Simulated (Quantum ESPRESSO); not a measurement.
# Fixed-spin-moment curve of TbP

How stiff is the total moment of TbP, and does E(M) have further minima?

Method: PBE; plane waves with SSSP 1.3 efficiency PBE potentials, no spin-orbit coupling, in Quantum ESPRESSO 7.5.

This is a report of a sequence of runs, with most program output left out.

## (1) Set-up

Symmetry: Fm-3m, No. 225, cubic system. The conventional cell has a = 5.688 Å, b = 5.688 Å, c = 5.688 Å, α = 90.00°, β = 90.00°, γ = 90.00°. Tb has 6 P at 2.84 Å nearest. P has 6 Tb at 2.84 Å nearest. Farther neighbours are not listed.

The cell comes from the Crystallography Open Database.

## (2) The free run

The input, pw.in:

```
&CONTROL
  calculation = 'scf'
  prefix = 'pwscf'
  outdir = './tmp'
  pseudo_dir = './pseudo'
  disk_io = 'nowf'
  tprnfor = .true.
  tstress = .true.
/
&SYSTEM
  ibrav = 0
  nat = 2
  ntyp = 2
  ecutwfc = 50
  ecutrho = 400
  nbnd = 22
  occupations = 'smearing'
  smearing = 'fd'
  degauss = 0.00734986
  nspin = 2
  starting_magnetization(1) = 0.3158
  starting_magnetization(2) = 0
/
&ELECTRONS
  conv_thr = 4d-09
  electron_maxstep = 150
  mixing_beta = 0.3
/
ATOMIC_SPECIES
Tb    158.9254 Tb.paw.z_19.atompaw.wentzcovitch.v1.2.upf
P      30.9738 P.pbe-n-rrkjus_psl.1.0.0.UPF
CELL_PARAMETERS bohr
   0.0000000000    5.3743810984    5.3743810984
   5.3743810984    0.0000000000    5.3743810984
   5.3743810984    5.3743810984    0.0000000000
ATOMIC_POSITIONS crystal
Tb      0.0000000000    0.0000000000    0.0000000000
P       0.5000000000    0.5000000000    0.5000000000
K_POINTS automatic
8 8 8 0 0 0
```

On the command line:

```bash
$ OMP_NUM_THREADS=1 mpirun -n 2 pw.x -nk 2 -in pw.in > pw.out
```

Run time: 84 s. Hardware: 2 MPI ranks of Arm Neoverse V1, shared host; peak memory 0.55 GiB; 2.8 min of CPU time.

Spin moment in the atom's sphere by atom:

```csv
atom,spin moment in the atom's sphere (μB)
Tb1,5.94
P2,0.00
```

Read from the output:

```yaml
smearing_term_ts: 0.2556 eV
pressure: -0.9628 GPa
magnetization: 6.015 μB
absolute_magnetization: 6.025 μB
final_state: ferromagnetic
```

## (3) Moment fixed at 0 μB

The two spin channels are filled to separate Fermi energies, so that the total moment meets the target. Half of the up one less the down one is the slope dE/dM.

pw.in, as its differences from that of step 2:

```diff
@@ -15,3 +15,3 @@
   ecutrho = 400
-  nbnd = 22
+  nbnd = 23
   occupations = 'smearing'
@@ -20,4 +20,5 @@
   nspin = 2
-  starting_magnetization(1) = 0.3158
+  starting_magnetization(1) = 0.0158
   starting_magnetization(2) = 0
+  tot_magnetization = 0
 /
```

It took 1.8 min on 2 MPI ranks; peak memory 0.55 GiB.

This step gave:

| Item | Value |
| --- | --- |
| magnetization | 0 μB |
| absolute magnetization | 0 μB |
| half the difference of the two Fermi energies | 0 meV |
| largest moment | 0 μB |

## (4) Moment fixed at 0.812 μB

pw.in, as its differences from that of step 3:

```diff
@@ -20,5 +20,5 @@
   nspin = 2
-  starting_magnetization(1) = 0.0158
+  starting_magnetization(1) = 0.0427
   starting_magnetization(2) = 0
-  tot_magnetization = 0
+  tot_magnetization = 0.812
 /
```

It took 2.2 min on 2 MPI ranks; peak memory 0.55 GiB; 4.4 min of CPU time.

Spin moment in the atom's sphere by atom:

| atom | spin moment in the atom's sphere (μB) |
| --- | --- |
| Tb1 | 1.07 |
| P2 | -0.14 |

Numbers from this step:

| Quantity | Value |
| --- | --- |
| magnetization | 0.812 μB |
| absolute magnetization | 1.324 μB |
| half the difference of the two Fermi energies | -363.2 meV |

## (5) Moment fixed at 1.624 μB

pw.in, as its differences from that of step 4:

```diff
@@ -15,3 +15,3 @@
   ecutrho = 400
-  nbnd = 23
+  nbnd = 24
   occupations = 'smearing'
@@ -20,5 +20,5 @@
   nspin = 2
-  starting_magnetization(1) = 0.0427
+  starting_magnetization(1) = 0.0855
   starting_magnetization(2) = 0
-  tot_magnetization = 0.812
+  tot_magnetization = 1.624
 /
```

It took 1.7 min on 2 MPI ranks; peak memory 0.56 GiB; 3.4 min of CPU time.

Numbers from this step:

```yaml
magnetization: 1.624 μB
absolute_magnetization: 2.529 μB
half_the_difference_of_the_two_fermi_energies: -648 meV
largest_moment: 2.066 μB
```

## (6) What a mistake does

As a test, an input with a fault in it is run.

The input, pw.in:

```
&CONTROL
  calculation = 'scf'
  prefix = 'pwscf'
  outdir = './tmp'
  pseudo_dir = './pseudo'
  disk_io = 'nowf'
  tprnfor = .true.
  tstress = .true.
/
&SYSTEM
  ibrav = 0
  nat = 2
  ntyp = 2
  ecutwfc = 8
  ecutrho = 400
  nbnd = 22
  occupations = 'smearing'
  smearing = 'fd'
  degauss = 0.00734986
  nspin = 2
  starting_magnetization(1) = 0.3158
  starting_magnetization(2) = 0
/
&ELECTRONS
  conv_thr = 4d-09
  electron_maxstep = 60
  mixing_beta = 0.3
/
ATOMIC_SPECIES
Tb    158.9254 Tb.paw.z_19.atompaw.wentzcovitch.v1.2.upf
P      30.9738 P.pbe-n-rrkjus_psl.1.0.0.UPF
CELL_PARAMETERS angstrom
   0.0000000000    2.8440000000    2.8440000000
   2.8440000000    0.0000000000    2.8440000000
   2.8440000000    2.8440000000    0.0000000000
ATOMIC_POSITIONS crystal
Tb      0.0000000000    0.0000000000    0.0000000000
P       0.5000000000    0.5000000000    0.5000000000
K_POINTS automatic
8 8 8 0 0 0
```

Elapsed: 50 s, on 2 MPI ranks; peak memory 0.5 GiB.

Convergence was reached, yet the input spoils the result.

The fault in the input: a cutoff far too low.

Side by side:

```
                   quantity  this run  same start on sound input  difference
        largest moment (μB)         0                     5.9400       -5.94
         magnetization (μB)         0                      6.015       -6.01
absolute magnetization (μB)         0                      6.025       -6.03
```

The two runs differ clearly in the largest moment: 0 μB against 5.94 μB.

## (7) All moments

The runs not shown differ in the target, the start and the number of states alone. The point at 6.01 μB is the free run, entered with slope zero.

Energy over the lowest against total spin moment:

| total spin moment (μB a cell) | energy over the lowest (meV a cell) |
| --- | --- |
| 0.00 | 5361 |
| 0.81 | 5213 |
| 1.62 | 4667 |
| 2.44 | 3990 |
| 3.25 | 3016 |
| 4.06 | 1846 |
| 4.87 | 787 |
| 5.68 | 97.8 |
| 6.01 | 0 |
| 6.50 | 219 |
| 7.31 | 1157 |
| 8.12 | 2555 |

Table of dE/dM by total spin moment:

```
total spin moment (μB a cell)  dE/dM (meV/μB)
                         0.00         0.00671
                         0.81            -363
                         1.62            -648
                         2.44           -1019
                         3.25           -1366
                         4.06           -1434
                         4.87           -1135
                         5.68            -498
                         6.01               0
                         6.50             788
                         7.31            1484
                         8.12            1910
```

The largest site moment by total spin moment:

```
total spin moment (μB a cell)  largest site moment (μB)
                         0.00                    1.2e-5
                         0.81                      1.07
                         1.62                      2.07
                         2.44                      3.15
                         3.25                      4.27
                         4.06                      5.12
                         4.87                      5.53
                         5.68                      5.83
                         6.01                      5.94
                         6.50                      6.12
                         7.31                      6.42
                         8.12                      6.70
```

## (8) Outcome

```json
{"moment of the free run": "6.01 μB a cell", "energy at zero total moment": "5361 meV a cell over the lowest"}
```

**Reading.** At zero total moment the site moments vanish, so the 5361 meV a cell is the energy of forming them. The points show one minimum alone. The free run has a whole-number moment, and the slope goes from -498 to 788 meV/μB between its neighbours: a kink, as where a spin channel has a gap, so no stiffness is given. The cell holds one seeded atom, so opposed orders, which may lie lower, cannot form in it. Open 4f shells have many stationary orbital fillings, so the state need not be the lowest, and spin-only moments miss the orbital part. Without a U the 4f states are treated as itinerant, which they seldom are. Energies are free energies at an electronic temperature of 1160 K, which lowers moments and differences where the moments are itinerant.

[Logs and program files are shortened in this print: banners, set-up blocks, solver, clock and traceback lines can be left out without a mark of their own.]

[Logs are printed without paths, hosts, clocks, repeated set-up lines and the standing remarks that a program may print on its own settings, such as how far it seeks lower states.]

[Hosts, paths, dates, database ids (printed as entryN), source tags and the programs' standing remarks are cut or masked in the printed files.]

[Where a cell is said to come from a database of computed structures, the database is the Materials Project.]
